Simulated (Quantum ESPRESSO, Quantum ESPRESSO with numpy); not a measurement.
# BN under biaxial strain, [001] free, part 2 of 2

How do the gap, the valleys and the masses of BN change in a film strained to its substrate, grown along [001]? The cell was relaxed beforehand at this level; its volume lies 1.5 % under that of the starting entry.

Quantum ESPRESSO 7.5; DFT PBEsol, scalar-relativistic, plane waves, GBRV ultrasoft pseudopotentials.

So far, gap (eV): step 4 (band edges, strain +0 %) 4.29; step 6 (strain -0.005) 4.23; step 8 (strain 0.005) 4.15; step 10 (strain -0.01) 4.17; step 12 (strain 0.01) 4.02.

## (14) Band edges, strain -1.5 %

The input, bands.in:

```
&CONTROL
  verbosity = 'high'
  calculation = 'bands'
  prefix      = 'x'
  outdir      = './tmp'
  pseudo_dir  = './pseudo'
/
&SYSTEM
  nbnd = 12
  ibrav       = 0
  nat         = 2
  ntyp        = 2
  ecutwfc     = 45.0
  ecutrho     = 270.0
  occupations = 'smearing'
  smearing    = 'gaussian'
  degauss     = 0.001
/
&ELECTRONS
  diago_full_acc = .true.
  diago_thr_init = 1.0d-9
  conv_thr         = 1.0d-10
  mixing_beta      = 0.7
  electron_maxstep = 100
/
ATOMIC_SPECIES
 B      10.8100  B.upf
 N      14.0070  N.upf
CELL_PARAMETERS angstrom
     0.000000000    1.776625401    1.816076119
     1.776625401    0.000000000    1.816076119
     1.776625401    1.776625401    0.000000000
ATOMIC_POSITIONS crystal
 B      0.000000000   0.000000000   0.000000000
 N      0.250000000   0.250000000   0.250000000
K_POINTS crystal
 318
   0.000000000  0.500000000  0.500000000 1
   0.000000000  0.511310349  0.511310349 1
   0.011310349  0.500000000  0.511310349 1
   0.011561500  0.511561500  0.500000000 1
   0.007997624  0.507997624  0.515995248 1
  -0.007997624  0.507997624  0.500000000 1
   0.008175215  0.516172839  0.507997624 1
  -0.008175215  0.499822409  0.507997624 1
      [... 310 more points cut here ...]
```

Command:

```sh
> OMP_NUM_THREADS=1 mpirun -n 3 pw.x -nk 3 -in bands.in > bands.out
```

Elapsed: 9.6 s, on 3 MPI ranks of Intel Xeon at 2.80GHz (Skylake/Cascade Lake), shared host; peak memory 0.19 GiB; 27 s of CPU time.

Principal masses from central differences at 0.008 and 0.03 1/Å; none where several bands meet, where no mass tensor could be fitted or where the gap at the point is too small for a parabola; 0.04 and 0.08 1/Å away from Γ, extrapolated to zero step, since the plane-wave count jumps with k; further search points (duplicates, points on the flank of a listed extremum, points without a mass tensor) are left out. Band extrema:

| band | point | k1 | k2 | k3 | valleys in the zone | degeneracy | E - E_VBM (eV) | direct gap there (eV) | m1 (m_e) | m2 (m_e) | m3 (m_e) | DOS mass of one valley (m_e) | conductivity mass (m_e) | non-parabolicity (1/eV) |
| --- | --- | --- | --- | --- | --- | --- | --- | --- | --- | --- | --- | --- | --- | --- |
| conduction | (0,0.5,0.5) | 0 | 0.5 | 0.5 | 2 | 1 | 4.111 | 9.373 | 0.291 | 0.297 | 0.861 | 0.421 | 0.377 | - |
| conduction | (0.5,0.5,0) | 0.5 | 0.5 | 0 | 1 | 1 | 4.506 | 9.465 | 0.29 | 0.29 | 0.914 | 0.425 | 0.376 | - |
| valence | Γ | 0 | 0 | 0 | 1 | 2 | 0 | 8.786 | - | - | - | - | - | - |

The gap is 4.111 eV, -180 meV against the first member of the series.

## (15) Cell, strain +1.5 %

The input, scf.in:

```
&CONTROL
  calculation = 'scf'
  prefix      = 'x'
  outdir      = './tmp'
  pseudo_dir  = './pseudo'
  tprnfor     = .true.
  tstress     = .true.
/
&SYSTEM
  ibrav       = 0
  nat         = 2
  ntyp        = 2
  ecutwfc     = 45.0
  ecutrho     = 270.0
  occupations = 'smearing'
  smearing    = 'gaussian'
  degauss     = 0.001
/
&ELECTRONS
  conv_thr         = 1.0d-10
  mixing_beta      = 0.7
  electron_maxstep = 100
/
ATOMIC_SPECIES
 B      10.8100  B.upf
 N      14.0070  N.upf
CELL_PARAMETERS angstrom
     0.000000000    1.830735819    1.791207388
     1.830735819    0.000000000    1.791207388
     1.830735819    1.830735819    0.000000000
ATOMIC_POSITIONS crystal
 B      0.000000000   0.000000000   0.000000000
 N      0.250000000   0.250000000   0.250000000
K_POINTS automatic
 8 8 8 0 0 0
```

Command:

```sh
> OMP_NUM_THREADS=1 mpirun -n 3 pw.x -nk 3 -in scf.in > scf.out
```

Elapsed: 4.2 s, on 3 MPI ranks; peak memory 0.19 GiB.

With a free strain of -0.69 %, built into this cell, the stress on the free axis is gone.

## (16) Band edges, strain +1.5 %

The input, bands.in:

```
&CONTROL
  verbosity = 'high'
  calculation = 'bands'
  prefix      = 'x'
  outdir      = './tmp'
  pseudo_dir  = './pseudo'
/
&SYSTEM
  nbnd = 12
  ibrav       = 0
  nat         = 2
  ntyp        = 2
  ecutwfc     = 45.0
  ecutrho     = 270.0
  occupations = 'smearing'
  smearing    = 'gaussian'
  degauss     = 0.001
/
&ELECTRONS
  diago_full_acc = .true.
  diago_thr_init = 1.0d-9
  conv_thr         = 1.0d-10
  mixing_beta      = 0.7
  electron_maxstep = 100
/
ATOMIC_SPECIES
 B      10.8100  B.upf
 N      14.0070  N.upf
CELL_PARAMETERS angstrom
     0.000000000    1.830735819    1.791207388
     1.830735819    0.000000000    1.791207388
     1.830735819    1.830735819    0.000000000
ATOMIC_POSITIONS crystal
 B      0.000000000   0.000000000   0.000000000
 N      0.250000000   0.250000000   0.250000000
K_POINTS crystal
 265
   0.000000000  0.500000000  0.500000000 1
   0.000000000  0.511654826  0.511654826 1
   0.011654826  0.500000000  0.511654826 1
   0.011403180  0.511403180  0.500000000 1
   0.008241207  0.508241207  0.516482413 1
  -0.008241207  0.508241207  0.500000000 1
   0.008063266  0.516304473  0.508241207 1
  -0.008063266  0.500177940  0.508241207 1
      [... 257 more points cut here ...]
```

Command:

```sh
> OMP_NUM_THREADS=1 mpirun -n 3 pw.x -nk 3 -in bands.in > bands.out
```

Elapsed: 10 s, on 3 MPI ranks; peak memory 0.19 GiB.

Principal masses from central differences at 0.008 and 0.03 1/Å; none where several bands meet, where no mass tensor could be fitted or where the gap at the point is too small for a parabola; 0.04 and 0.08 1/Å away from Γ, extrapolated to zero step, since the plane-wave count jumps with k; further search points (duplicates, points on the flank of a listed extremum, points without a mass tensor) are left out. Band extrema:

| band | point | k1 | k2 | k3 | valleys in the zone | degeneracy | E - E_VBM (eV) | direct gap there (eV) | m1 (m_e) | m2 (m_e) | m3 (m_e) | DOS mass of one valley (m_e) | conductivity mass (m_e) | non-parabolicity (1/eV) |
| --- | --- | --- | --- | --- | --- | --- | --- | --- | --- | --- | --- | --- | --- | --- |
| conduction | (0,0.5,0.5) | 0 | 0.5 | 0.5 | 2 | 1 | 4.257 | 9.15 | 0.292 | 0.297 | 0.912 | 0.429 | 0.38 | - |
| conduction | (0.5,0.5,0) | 0.5 | 0.5 | 0 | 1 | 1 | 3.887 | 9.078 | 0.298 | 0.298 | 0.86 | 0.425 | 0.382 | - |
| valence | Γ | 0 | 0 | 0 | 1 | 1 | 0 | 8.459 | 0.511 | 0.514 | 0.514 | 0.513 | 0.513 | - |

The gap is 3.887 eV, -404 meV against the first member of the series.

## (17) Cell, strain -2 %

Edit scf.in of step 15 so:

```diff
@@ -27,5 +27,5 @@
 CELL_PARAMETERS angstrom
-     0.000000000    1.830735819    1.791207388
-     1.830735819    0.000000000    1.791207388
-     1.830735819    1.830735819    0.000000000
+     0.000000000    1.767606998    1.820137862
+     1.767606998    0.000000000    1.820137862
+     1.767606998    1.767606998    0.000000000
 ATOMIC_POSITIONS crystal
```

Command:

```sh
> OMP_NUM_THREADS=1 mpirun -n 3 pw.x -nk 3 -in scf.in > scf.out
```

It took 3.9 s on 3 MPI ranks; peak memory 0.19 GiB; 10 s of CPU time.

With a free strain of +0.91 %, built into this cell, the stress on the free axis is gone.

## (18) Band edges, strain -2 %

The input, bands.in:

```
&CONTROL
  verbosity = 'high'
  calculation = 'bands'
  prefix      = 'x'
  outdir      = './tmp'
  pseudo_dir  = './pseudo'
/
&SYSTEM
  nbnd = 12
  ibrav       = 0
  nat         = 2
  ntyp        = 2
  ecutwfc     = 45.0
  ecutrho     = 270.0
  occupations = 'smearing'
  smearing    = 'gaussian'
  degauss     = 0.001
/
&ELECTRONS
  diago_full_acc = .true.
  diago_thr_init = 1.0d-9
  conv_thr         = 1.0d-10
  mixing_beta      = 0.7
  electron_maxstep = 100
/
ATOMIC_SPECIES
 B      10.8100  B.upf
 N      14.0070  N.upf
CELL_PARAMETERS angstrom
     0.000000000    1.767606998    1.820137862
     1.767606998    0.000000000    1.820137862
     1.767606998    1.767606998    0.000000000
ATOMIC_POSITIONS crystal
 B      0.000000000   0.000000000   0.000000000
 N      0.250000000   0.250000000   0.250000000
K_POINTS crystal
 318
   0.000000000  0.500000000  0.500000000 1
   0.000000000  0.511252936  0.511252936 1
   0.011252936  0.500000000  0.511252936 1
   0.011587358  0.511587358  0.500000000 1
   0.007957027  0.507957027  0.515914054 1
  -0.007957027  0.507957027  0.500000000 1
   0.008193499  0.516150526  0.507957027 1
  -0.008193499  0.499763528  0.507957027 1
      [... 310 more points cut here ...]
```

Command:

```sh
> OMP_NUM_THREADS=1 mpirun -n 3 pw.x -nk 3 -in bands.in > bands.out
```

Wall time 10 s (3 MPI ranks); peak memory 0.19 GiB; 29 s of CPU time.

Principal masses from central differences at 0.008 and 0.03 1/Å; none where several bands meet, where no mass tensor could be fitted or where the gap at the point is too small for a parabola; 0.04 and 0.08 1/Å away from Γ, extrapolated to zero step, since the plane-wave count jumps with k; further search points (duplicates, points on the flank of a listed extremum, points without a mass tensor) are left out. Band extrema:

| band | point | k1 | k2 | k3 | valleys in the zone | degeneracy | E - E_VBM (eV) | direct gap there (eV) | m1 (m_e) | m2 (m_e) | m3 (m_e) | DOS mass of one valley (m_e) | conductivity mass (m_e) | non-parabolicity (1/eV) |
| --- | --- | --- | --- | --- | --- | --- | --- | --- | --- | --- | --- | --- | --- | --- |
| conduction | (0,0.5,0.5) | 0 | 0.5 | 0.5 | 2 | 1 | 4.049 | 9.41 | 0.29 | 0.298 | 0.853 | 0.419 | 0.376 | - |
| conduction | (0.5,0.5,0) | 0.5 | 0.5 | 0 | 1 | 1 | 4.581 | 9.535 | 0.289 | 0.289 | 0.924 | 0.426 | 0.375 | - |

The gap is 4.049 eV, -242 meV against the first member of the series.

## (19) Cell, strain +2 %

Edit scf.in of step 17 so:

```diff
@@ -27,5 +27,5 @@
 CELL_PARAMETERS angstrom
-     0.000000000    1.767606998    1.820137862
-     1.767606998    0.000000000    1.820137862
-     1.767606998    1.767606998    0.000000000
+     0.000000000    1.839754222    1.786999363
+     1.839754222    0.000000000    1.786999363
+     1.839754222    1.839754222    0.000000000
 ATOMIC_POSITIONS crystal
```

Command:

```sh
> OMP_NUM_THREADS=1 mpirun -n 3 pw.x -nk 3 -in scf.in > scf.out
```

Run time: 4.4 s. Hardware: 3 MPI ranks; peak memory 0.19 GiB.

With a free strain of -0.92 %, built into this cell, the stress on the free axis is gone.

## (20) Band edges, strain +2 %

The input, bands.in:

```
&CONTROL
  verbosity = 'high'
  calculation = 'bands'
  prefix      = 'x'
  outdir      = './tmp'
  pseudo_dir  = './pseudo'
/
&SYSTEM
  nbnd = 12
  ibrav       = 0
  nat         = 2
  ntyp        = 2
  ecutwfc     = 45.0
  ecutrho     = 270.0
  occupations = 'smearing'
  smearing    = 'gaussian'
  degauss     = 0.001
/
&ELECTRONS
  diago_full_acc = .true.
  diago_thr_init = 1.0d-9
  conv_thr         = 1.0d-10
  mixing_beta      = 0.7
  electron_maxstep = 100
/
ATOMIC_SPECIES
 B      10.8100  B.upf
 N      14.0070  N.upf
CELL_PARAMETERS angstrom
     0.000000000    1.839754222    1.786999363
     1.839754222    0.000000000    1.786999363
     1.839754222    1.839754222    0.000000000
ATOMIC_POSITIONS crystal
 B      0.000000000   0.000000000   0.000000000
 N      0.250000000   0.250000000   0.250000000
K_POINTS crystal
 265
   0.000000000  0.500000000  0.500000000 1
   0.000000000  0.511712239  0.511712239 1
   0.011712239  0.500000000  0.511712239 1
   0.011376391  0.511376391  0.500000000 1
   0.008281804  0.508281804  0.516563607 1
  -0.008281804  0.508281804  0.500000000 1
   0.008044323  0.516326127  0.508281804 1
  -0.008044323  0.500237480  0.508281804 1
      [... 257 more points cut here ...]
```

Command:

```sh
> OMP_NUM_THREADS=1 mpirun -n 3 pw.x -nk 3 -in bands.in > bands.out
```

Run time: 9.5 s. Hardware: 3 MPI ranks; peak memory 0.19 GiB.

Principal masses from central differences at 0.008 and 0.03 1/Å; none where several bands meet, where no mass tensor could be fitted or where the gap at the point is too small for a parabola; 0.04 and 0.08 1/Å away from Γ, extrapolated to zero step, since the plane-wave count jumps with k; further search points (duplicates, points on the flank of a listed extremum, points without a mass tensor) are left out. Band extrema:

| band | point | k1 | k2 | k3 | valleys in the zone | degeneracy | E - E_VBM (eV) | direct gap there (eV) | m1 (m_e) | m2 (m_e) | m3 (m_e) | DOS mass of one valley (m_e) | conductivity mass (m_e) | non-parabolicity (1/eV) |
| --- | --- | --- | --- | --- | --- | --- | --- | --- | --- | --- | --- | --- | --- | --- |
| conduction | (0,0.5,0.5) | 0 | 0.5 | 0.5 | 2 | 1 | 4.248 | 9.113 | 0.291 | 0.298 | 0.924 | 0.431 | 0.381 | - |
| conduction | (0.5,0.5,0) | 0.5 | 0.5 | 0 | 1 | 1 | 3.761 | 9.019 | 0.3 | 0.3 | 0.852 | 0.425 | 0.383 | - |
| valence | Γ | 0 | 0 | 0 | 1 | 1 | 0 | 8.351 | 0.51 | 0.513 | 0.513 | 0.512 | 0.512 | - |

The gap is 3.761 eV, -530 meV against the first member of the series.

## (21) The series

This step: DFT PBEsol, scalar-relativistic, plane waves, GBRV ultrasoft pseudopotentials (Quantum ESPRESSO with numpy post-processing).

In-plane strain imposed, axis 001 free. Series, by row:

| imposed strain | strain of the first free axis | strain of the second free axis | pressure (GPa) | volume (Å³/atom) | gap (eV) | VBM | CBM | electron conductivity mass (m_e) | hole conductivity mass (m_e) | next valence level below the top (eV) | next conduction valley above the bottom (eV) |
| --- | --- | --- | --- | --- | --- | --- | --- | --- | --- | --- | --- |
| -0.02 | 0.00912 | - | 12.79 | 5.687 | 4.049 | Γ | (0,0.5,0.5) | 0.376 | - | - | 0.5321 |
| -0.015 | 0.00687 | - | 9.42 | 5.732 | 4.111 | Γ | (0,0.5,0.5) | 0.377 | - | - | 0.3952 |
| -0.01 | 0.00461 | - | 6.17 | 5.778 | 4.172 | Γ | (0,0.5,0.5) | 0.377 | 0.695 | - | 0.2608 |
| -0.005 | 0.0023 | - | 3.04 | 5.823 | 4.232 | Γ | (0,0.5,0.5) | 0.378 | 0.746 | 0.0739 | 0.1289 |
| 0 | 3.00e-5 | - | 0.01 | 5.868 | 4.291 | Γ | (0,-0.5,-0.5) | 0.379 | 0.658 | - | - |
| 0.005 | -0.00228 | - | -2.9 | 5.913 | 4.153 | Γ | (0.5,0.5,0) | 0.379 | 0.516 | 0.0709 | 0.1255 |
| 0.01 | -0.00461 | - | -5.71 | 5.958 | 4.018 | Γ | (0.5,0.5,0) | 0.381 | 0.514 | - | 0.2491 |
| 0.015 | -0.00692 | - | -8.43 | 6.003 | 3.887 | Γ | (0.5,0.5,0) | 0.382 | 0.513 | - | 0.3694 |
| 0.02 | -0.00925 | - | -11.04 | 6.048 | 3.761 | Γ | (0.5,0.5,0) | 0.383 | 0.512 | - | 0.4872 |

## (22) Results

| Item | Value |
| --- | --- |
| strain -2 % | gap 4.049 eV, electron conductivity mass 0.376 mₑ |
| strain -1.5 % | gap 4.111 eV, electron conductivity mass 0.377 mₑ |
| strain -1 % | gap 4.172 eV, electron conductivity mass 0.377 mₑ |
| strain -0.5 % | gap 4.232 eV, electron conductivity mass 0.378 mₑ |
| strain +0 % | gap 4.291 eV, electron conductivity mass 0.379 mₑ |
| strain +0.5 % | gap 4.153 eV, electron conductivity mass 0.379 mₑ |
| strain +1 % | gap 4.018 eV, electron conductivity mass 0.381 mₑ |
| strain +1.5 % | gap 3.887 eV, electron conductivity mass 0.382 mₑ |
| strain +2 % | gap 3.761 eV, electron conductivity mass 0.383 mₑ |

Under compression the gap changes by -121 meV for each per cent of compression (line through 5 points, worst residual 1 meV). Under tension the gap changes by -265 meV for each per cent of tension (line through 5 points, worst residual 4 meV). At small strain the free axis responds with -0.46 times the imposed strain, which is −2C12/C11 in a cubic crystal. The strain splits the valence top: the next level lies 74 meV below it at -0.5 % and 71 meV below it at +0.5 %. Without spin–orbit coupling, spacings that are not well above its splitting, and the hole masses, are not those of the real crystal. The structure type is kept, and no dislocations or phase changes relieve the strain. The electron mass in the table averages three directions; which valleys are lowest decides the masses in and across the plane. Masses in the series are curvatures where the edge is a single band and thermal averages where it is degenerate or crowded, so they are not all alike in kind. Semilocal functionals usually give gaps that are too small, and light masses that are too light along with them.

[Launcher and loader lines and one remark on files are left out of these logs.]

[Logs are printed without paths, hosts, clocks, repeated set-up lines and the standing remarks that a program may print on its own settings, such as how far it seeks lower states.]

[Hosts, paths, dates, database ids (printed as entryN), source tags and the programs' standing remarks are cut or masked in the printed files.]
